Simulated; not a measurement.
**The substitutional impurity Se_P in GaP (F-43m) at charge +1**

Aim: the structure, spin and electronic states of Se_P in GaP (F-43m) with charge +1. The model is a cell of 54 host atoms with 1 P taken out and 1 Se put in.

Calculated with an electronic-structure code; plane-wave PAW DFT, r2SCAN and HSE06; relaxation and single points of a defect supercell at fixed charge in a uniform background.

### Step 1. Set-up

The cell holds 54 atoms: 27 Ga, 26 P and 1 Se. Cell: a = 11.565 Å, b = 11.565 Å, c = 11.565 Å, α = 60.0°, β = 60.0°, γ = 60.0°. It derives from GaP (space group F-43m). Nearest the centre at fractional (0.583, 0.583, 0.250): Se26 at 0.00 Å, Ga33 at 2.36 Å, Ga45 at 2.36 Å, Ga49 at 2.36 Å, Ga51 at 2.36 Å, P8 at 3.85 Å, P20 at 3.85 Å, P10 at 3.85 Å. The cell carries charge +1.

Coordinates:

```xyz
54
Lattice="0.0000 8.1774 8.1774 8.1774 0.0000 8.1774 8.1774 8.1774 0.0000" Properties=species:S:1:pos:R:3 pbc="T T T"
Ga    0.0000    0.0000    0.0000
P     4.0887    4.0887    4.0887
Ga    2.7258    2.7258    0.0000
P     6.8145    6.8145    4.0887
Ga    5.4517    5.4517    0.0000
P     9.5404    9.5404    4.0887
Ga    2.7258    0.0000    2.7258
P     6.8145    4.0887    6.8145
Ga    5.4516    2.7258    2.7258
P     9.5403    6.8145    6.8145
Ga    8.1774    5.4517    2.7258
P    12.2662    9.5404    6.8145
Ga    5.4517    0.0000    5.4517
P     9.5404    4.0887    9.5404
Ga    8.1774    2.7258    5.4517
P    12.2662    6.8145    9.5404
Ga   10.9033    5.4517    5.4517
P    14.9920    9.5404    9.5404
Ga    0.0000    2.7258    2.7258
P     4.0887    6.8145    6.8145
Ga    2.7258    5.4516    2.7258
P     6.8145    9.5403    6.8145
Ga    5.4517    8.1774    2.7258
P     9.5404   12.2662    6.8145
Ga    2.7258    2.7258    5.4516
Se    6.8145    6.8145    9.5403
Ga    5.4516    5.4516    5.4516
P     9.5403    9.5403    9.5403
Ga    8.1774    8.1774    5.4516
P    12.2662   12.2662    9.5403
Ga    5.4517    2.7258    8.1774
P     9.5404    6.8145   12.2662
Ga    8.1774    5.4516    8.1774
P    12.2662    9.5403   12.2662
Ga   10.9033    8.1774    8.1774
P    14.9920   12.2662   12.2662
Ga    0.0000    5.4517    5.4517
P     4.0887    9.5404    9.5404
Ga    2.7258    8.1774    5.4517
P     6.8145   12.2662    9.5404
Ga    5.4517   10.9033    5.4517
P     9.5404   14.9920    9.5404
Ga    2.7258    5.4517    8.1774
P     6.8145    9.5404   12.2662
Ga    5.4516    8.1774    8.1774
P     9.5403   12.2662   12.2662
Ga    8.1774   10.9033    8.1774
P    12.2662   14.9920   12.2662
Ga    5.4517    5.4517   10.9033
P     9.5404    9.5404   14.9920
Ga    8.1774    8.1774   10.9033
P    12.2662   12.2662   14.9920
Ga   10.9033   10.9033   10.9033
P    14.9920   14.9920   14.9920
```

Screening for the image-charge correction: ε∞ = 10.68, ε0 = 12.72, computed on the host (DFPT, PBEsol).

The cell's shortest repeat is 11.6 Å.

### Step 2. Geometry, r2SCAN

Random displacements of about 0.05 Å break the site symmetry at the start, so that the relaxation can reach a distorted minimum if there is one. Forces are taken on a 2×2×2 shifted mesh. The cell holds 1 electron fewer than the neutral one, with a uniform background that keeps it neutral on the whole.

Input file qp1.relax/input.yaml:

```yaml
crystal:
  lattice:
    - [0.0, 2.7258125, 2.7258125]
    - [2.7258125, 0.0, 2.7258125]
    - [2.7258125, 2.7258125, 0.0]
  atoms:
    - { symbol: Ga, position: [0.0, 0.0, 0.0] }
    - { symbol: P, position: [0.75, 0.75, 0.75] }
  supercell: [3, 3, 3]
  defects: [{ substitution: { at: 25, symbol: Se } }]
total_charge: 1
basis:
  ecutwfc: 500
  xc_grid: 2
hamiltonian:
  xc: r2scan
  pseudopotentials: { kind: paw, paw: { folder: soft_1 } }
kpoints:
  mp_grid: { grid: [2, 2, 2], shift: [0.5, 0.5, 0.5] }
scf:
  occupations: { method: fixed }
  max_iter: 60
output:
  forces: true
  charged_corrections:
    epsilon: 10.68
    static_epsilon: 12.72
    defect_position: [0.583333, 0.583333, 0.25]
relax:
  f_tol: 0.02
  max_steps: 60
  random_displacement: { amplitude: 0.05, seed: 155 }
checkpoint:
  write: "../qp1.relax.run"
  compress: false
  write_wavefunctions: true
  write_every: 100000
```

On the command line:

```sh
dft run input.yaml --threads 32 --pin off --max-ram 84787MiB --backend cuda --events-out ev --progress --plain --runs-dir out --max-vram 78GiB
```

Numbers of over 12 decimals in the logs are rounded to 6 here.

Log:

```text
[... repeated set-up lines and file paths are left out, and long positions are rounded to six places ...]
Engine: dft, aarch64-unknown-linux-gnu
Pseudopotentials: kind: paw
Pseudopotential: Ga, paw, valence charge 13, recommended cutoff 500 eV (meta_gga), soft_1/Ga.paw
Pseudopotential: P, paw, valence charge 5, recommended cutoff 500 eV (meta_gga), soft_1/P.paw
Pseudopotential: Se, paw, valence charge 16, recommended cutoff 500 eV (meta_gga), soft_1/Se.paw
Functional definition: r2SCAN
  parameter k0 = 0.174
  parameter k1 = 0.065
  parameter a1 = 4.9479
  exchange = r2scan_x(k0 = k0, k1 = k1, a1 = a1)
  correlation = r2scan_c
[...]
Crystal: 54 atoms, lattice volume = 1093.658 Å³
Basis set: ecut = 500 eV, 27725 PW (Γ), exchange–correlation on 180×180×180 points (8 copies of the dense FFT grid, shifted against one another)
Bands: 302, of which v1, the nominal top of the filled ones, is band 248 counted from 1 (247 counted from 0)
Symmetry: 1 space group operations
k-points: 4 of 8 (time reversal used)
Non-local potential: Ga, projectors of the file, l = 0: 2, l = 1: 2, l = 2: 3, l = 3: 1
Non-local potential: P, projectors of the file, l = 0: 2, l = 1: 2, l = 2: 1
Non-local potential: Se, projectors of the file, l = 0: 2, l = 1: 2, l = 2: 3, l = 3: 1
PAW form: soft (Blöchl's): semilocal exchange-correlation on the pseudo side does not see the compensation charge
PAW frozen core: Ga, regenerated for the run's functional (the file was generated under x = pbe(κ = 0.804, μ = 0.219515), c = pbe(β = 0.066725))
PAW frozen core: P, regenerated for the run's functional (the file was generated under x = pbe(κ = 0.804, μ = 0.219515), c = pbe(β = 0.066725))
PAW frozen core: Se, regenerated for the run's functional (the file was generated under x = pbe(κ = 0.804, μ = 0.219515), c = pbe(β = 0.066725))
PAW one-centre angular grid: Ga, 590 points (default); XC on 160 Gauss nodes
PAW one-centre angular grid: P, 302 points (default); XC on 160 Gauss nodes
PAW one-centre angular grid: Se, 590 points (default); XC on 160 Gauss nodes
Initial density: superposition of atomic densities (chi_scale 0.1, normalization cell, long waves kept (reshape's long-wave potential 0.23 eV rms))
Initial wavefunctions: pseudopotential atomic-orbital guess
[...]
Functional: x = r2scan, c = r2scan; τ floored in thin density (d = 2e-4 eV/Å³)
SCF iter   1: F=—  HF=-127593.218519 eV  |Δ(HF+E_count)|=         —  Δρ=5.67e-2  dr2=3.27e1  dr2_τ=4.63e-1  Hψ=3661
preconditioner: auto → Resta (q_TF=auto, 2.391 Å⁻¹)  ε∞=3.8  [insulator: Δε(μ)=2.144 eV  Ē_g=14.853 eV  n_scr=258 (ndim 8)  ℏωp=24.8 eV  f_vac=0.000  ε∞_Penn≈3.8]
SCF iter   2: F=—  HF=-127588.855632 eV  |Δ(HF+E_count)|=    4.36e0  Δρ=2.97e-2  dr2=7.67e0  dr2_τ=4.43e-2  Hψ=1800
[...]
SCF iter   8: F=-127588.428541 eV  HF=-127588.428540 eV  |Δ(HF+E_count)|=   6.33e-5  Δρ=2.57e-5  dr2=6.08e-6  dr2_τ=1.32e-7  Hψ=4524
SCF 1 converged in 8 iterations: F = -127588.428541 eV  dr2 = 6.08e-6
  greatest PAW one-centre occupation: 1.000 electrons in one spin orbital (limit 2), on the Se atom at site 25 (counted from 0), in its partial waves of l = 2
relax step   1: F+E_penalty+E_count = -127588.42854057 eV  Δ(F+E_penalty+E_count) = +0.000e0 eV  max|allowed force component| = 1.874e0 eV/Å  Δτ_max = 0.0000 Å  (8 SCF iters, dr2 threshold 1.00e-5 eV, accepted)
[... the SCF cycles and remarks between the steps are left out from here to the last step ...]
relax step   2: F+E_penalty+E_count = -127589.92461997 eV  Δ(F+E_penalty+E_count) = -1.496e0 eV  max|allowed force component| = 4.774e-1 eV/Å  Δτ_max = 0.1776 Å  (6 SCF iters, dr2 threshold 1.00e-4 eV, accepted)
relax step   3: F+E_penalty+E_count = -127590.07286949 eV  Δ(F+E_penalty+E_count) = -1.482e-1 eV  max|allowed force component| = 1.811e-2 eV/Å  Δτ_max = 0.0564 Å  (6 SCF iters, dr2 threshold 1.42e-5 eV, accepted)
[...]
iter 1 solved again at ethr=1.16e-9 eV; its pass at ethr=3.10e-3 eV (dr2=5.76e-6 eV) is discarded
[...]
SCF iter   4: F=-127590.072873 eV  HF=-127590.072873 eV  |Δ(HF+E_count)|=   5.20e-7  Δρ=1.13e-6  dr2=1.39e-8  dr2_τ=3.75e-10  Hψ=5195
SCF 4 converged in 4 iterations: F = -127590.072873 eV  dr2 = 1.39e-8
relax step   4: F+E_penalty+E_count = -127590.07287263 eV  Δ(F+E_penalty+E_count) = -3.134e-6 eV  max|allowed force component| = 1.797e-2 eV/Å  Δτ_max = 0.0000 Å  (4 SCF iters, accepted)
[...]
NSCF: frozen V_eff on 4 k-points
the band table was solved once a step of the walk had ended and its energy, with any forces and stress, was formed, with the checks that follow a solve (5775 applications of the Hamiltonian). They found nothing against the state; [...]
[...]
iter 1 solved again at ethr=2.87e-12 eV; its pass at ethr=3.10e-3 eV (dr2=1.42e-8 eV) is discarded
SCF iter   1: F=—  HF=-127590.072873 eV  |Δ(HF+E_count)|=         —  Δρ=1.14e-6  dr2=1.39e-8  dr2_τ=3.75e-10  Hψ=4336
[...]
SCF iter   2: F=-127590.072873 eV  HF=-127590.072873 eV  |Δ(HF+E_count)|=   7.36e-9  Δρ=6.61e-7  dr2=5.68e-9  dr2_τ=5.81e-11  Hψ=3201
SCF 5 converged in 2 iterations: F = -127590.072873 eV  dr2 = 5.68e-9
[...]
NSCF: frozen V_eff on 4 k-points
the band table was solved once a step of the walk had ended and its energy, with any forces and stress, was formed, with the checks that follow a solve (4267 applications of the Hamiltonian). They found nothing against the state; [...]
SCF converged after 2 iterations
Free energy (F): -127590.072873 eV
Harris-Foulkes:  -127590.072873 eV  (|F-HF|=4.54e-9)
Internal energy: -127590.072873 eV  (E = F + TS)
E sigma→0 (E₀):  -127590.072873 eV
Fermi energy:    6.801472 eV
--- Per-component energies (eV) ---
  E_band       = -2227.195404
  E_kinetic    = 4895.349462
  E_local      = -48243.765864  (includes V_loc(G=0)·N_el)
  E_nonlocal   = -1981.229214
  E_hartree    = 29052.346739
  E_xc         = -3399.070361
  E_vxc        = -3344.351679  (∫ρ·V_xc dr)
  E_paw        = -71048.499438  (= ΣΔE_a)
  E_vpaw       = -11818.237507  (= ΣTr[D̂ρ^β])
  E_aug_tail   = 0.000831  (compensation charges beyond the density's cutoff)
  E_vtau       = 160.345661  (kinetic-family band-sum trace: ∫τ·v_τ [+ j·A + Jᵃ·Aᵃ] dr)
  E_ewald      = -36843.445605
  E_core_change = -21.759422  (= ΣΔE_core)
  E_smearing   = -0.000000  (= −TS)
  E_closure    = 0.000000  (closes the sum)
  E_deformation_potential = 13.532816  (in the stress; not in F)
  Σ components = -127590.072873   (vs F -127590.072873, Δ=0.00e0)
--- Forces (eV/Å), atoms counted from 1 ---
  atom   1  Ga     0.00392042    -0.00074432     0.00697904
  atom   2  P     -0.00185981    -0.00441986     0.00311766
  [... 4 atoms left out ...]
  [... 48 more lines of this table ...]
  max |Σ_I F_I| component: 3.64e-4 eV/Å
--- Charged-cell corrections in eV (Makov–Payne, q = +1.000 e, ε = 12.720) ---
  F (periodic)     = -127590.072873  (uncorrected; the corrections below are reported, never added to it)
  E_corr1          = +0.158677  (monopole, q²α_M/2εL)
  F Makov-Payne    = -127589.914196  (F + E_corr1; no measured alignment; for a localised charge, not one spread in a band: unchecked)
  no potential alignment in this run, which stands beside a crystal: run the host's input off dft write-host-input, and read the two finished runs by dft place-levels (neither reads a slab, a wire or a sheet, whose cell leaves a vacuum)
--- Band table (eV) ---
  k-point 0: bands = ["-41.8747", "-41.8727", "-41.8723", "-41.8677", "-41.8676", "-8.5649", "-8.3093", "-8.3090", "-8.3086", "-8.2993", [... rest cut ...]
  k-point 1: bands = ["-41.8747", "-41.8727", "-41.8723", "-41.8677", "-41.8676", "-8.5650", "-8.3093", "-8.3084", "-8.3074", "-8.2991", [... rest cut ...]
--- Relaxed structure (4 steps of the walk, 4 accepted, 0 SCFs on fresh bases) ---
  F+E_penalty+E_count = -127590.07287263 eV   max|allowed force component| = 1.797e-2 eV/Å
  atoms:
    - { symbol: Ga, position: [0.000371, -0.000490, 0.000113] }
    - { symbol: P, position: [0.250435, 0.249716, 0.249804] }
    [... 4 atoms left out ...]
  [... 48 more lines of this table ...]
```

Wall time 6.8 s (1 × NVIDIA GB200 with 32 threads of Arm Neoverse V2, shared host); peak memory 3.1 GiB.

Step by step:

```
step  energy less that of the first step (eV)  largest force component (eV/Å)
   1                                   0.0000                          1.8737
   2                                  -1.4961                          0.4774
   3                                  -1.6443                          0.0181
   4                                  -1.6443                          0.0180
```

The atoms that moved most (Å, from the sites as typed, ahead of the random displacement, the mean shift of all atoms taken out):

```
atom      dx      dy      dz  length
Ga33   0.093  -0.092  -0.095   0.162
Ga51   0.092   0.092   0.091   0.159
Ga45  -0.092   0.091  -0.092   0.159
Ga49  -0.091  -0.089   0.090   0.156
 P10   0.012   0.017  -0.011   0.024
  P8  -0.016  -0.012  -0.011   0.022
 P20  -0.011  -0.016  -0.010   0.022
 P48  -0.011   0.016   0.010   0.022
```

The largest force component ends at 0.0180 eV/Å, within the tolerance of 0.02 eV/Å. The energy fell by 1.64 eV, counted from the randomly displaced start.

Neighbours of Se26 at the end:

```
atom  distance (Å)
Ga49         2.518
Ga51         2.519
Ga45         2.520
Ga33         2.521
 P14         3.867
 P36         3.867
 P22         3.868
 P32         3.869
 P28         3.870
 P10         3.870
 P44         3.870
 P38         3.870
 P30         3.871
  P8         3.871
 P20         3.871
 P48         3.872
```

### Step 3. Single point on the relaxed structure

This run also reports how far each state near the gap is spread.

Input file qp1.semi/input.yaml:

```yaml
crystal:
  checkpoint: "../qp1.relax.run"
  host: checkpoint
total_charge: 1
basis:
  ecutwfc: 500
  xc_grid: 2
hamiltonian:
  xc: r2scan
  pseudopotentials: { kind: paw, paw: { folder: soft_1 } }
kpoints:
  mp_grid: { grid: [2, 2, 2], shift: [0.5, 0.5, 0.5] }
scf:
  occupations: { method: fixed }
  max_iter: 60
output:
  forces: true
  charged_corrections:
    epsilon: 10.68
    static_epsilon: 12.72
    defect_position: [0.583333, 0.583333, 0.25]
  eigenvalues: true
  eigenstates: { localisation: true }
checkpoint:
  read: "../qp1.relax.run"
  write: "../qp1.semi.run"
  compress: false
  write_wavefunctions: false
  write_every: 100000
```

Log:

```text
[...]
crystal.checkpoint: the structure is that of <dir>, a `relax` run, at its step 4: its result, under r2scan at a charge of 1 e; 54 atoms read, 0 with a starting moment; crystal.structure_sha256 for this input is
[...]
device memory: the entry about to start is reckoned to put 14.7 GiB on a device that reports 152.3 GiB free (of which the cap on the GPU budget leaves the run 78.0 GiB)
GPU FFT provider: cuFFT
GPU libraries: cuBLAS 13.8.1, cuFFT 12.4.0, cuSOLVER 12.3.2
GPU matrix products: emulated (plane waves: as basis.precision tells), large ones in fixed point in workspaces of 1.00 GiB
Crystal: 54 atoms, lattice volume = 1093.658 Å³
Basis set: ecut = 500 eV, 27725 PW (Γ), exchange–correlation on 180×180×180 points (8 copies of the dense FFT grid, shifted against one another)
Bands: 302, of which v1, the nominal top of the filled ones, is band 248 counted from 1 (247 counted from 0)
Symmetry: 1 space group operations
[...]
k-points: 4 of 8 (time reversal used)
[...]
GPU buffer pool allocated for 729000 grid points (all kernels)
GPU transforms: local potential and band sums: pruned to the plane-wave sphere, on 90×90×90
[...]
SCF iter   1: F=—  HF=-127590.072873 eV  |Δ(HF+E_count)|=         —  Δρ=6.61e-7  dr2=5.68e-9  dr2_τ=5.81e-11  Hψ=2987
[...]
SCF iter   2: F=-127590.072873 eV  HF=-127590.072873 eV  |Δ(HF+E_count)|=   3.04e-9  Δρ=4.25e-7  dr2=2.58e-9  dr2_τ=2.53e-11  Hψ=2216
SCF 1 converged in 2 iterations: F = -127590.072873 eV  dr2 = 2.58e-9
[...]
SCF converged after 2 iterations
Free energy (F): -127590.072873 eV
[...]
Internal energy: -127590.072873 eV  (E = F + TS)
E sigma→0 (E₀):  -127590.072873 eV
Fermi energy:    6.801473 eV
[...]
--- Forces (eV/Å), atoms counted from 1 ---
  atom   1  Ga     0.00392040    -0.00074435     0.00697895
  atom   2  P     -0.00185936    -0.00441920     0.00311737
  [... 4 atoms left out ...]
  [... 48 more lines of this table ...]
  max |Σ_I F_I| component: 3.63e-4 eV/Å
--- Charged-cell corrections in eV (Makov–Payne, q = +1.000 e, ε = 10.680 of the electrons, 12.720 with the ions) ---
[...]
E_corr1          = +0.188986  (monopole, q²α_M/2εL)
  F Makov-Payne    = n/a  (the rows are of the electrons' constant alone; dft place-levels tells what screens the charge)
[...]
--- Band table (eV) ---
[...]
```

Elapsed: 3.4 s, on 1 × NVIDIA GB200 with 32 threads; peak memory 2 GiB; 28 s of CPU time.

(Continued in part 2 of 2.)

[Logs are printed without paths, hosts, clocks, repeated set-up lines and the standing remarks that a program may print on its own settings, such as how far it seeks lower states.]

[Hosts, paths, dates, database ids (printed as entryN), source tags and the programs' standing remarks are cut or masked in the printed files.]

[A defect's name tells the site on which it was built; relaxed atoms can leave that site.]

[For some hosts the program warned that the k-mesh of the response run may be too coarse for force constants and the static dielectric constant; such warnings are not shown here.]
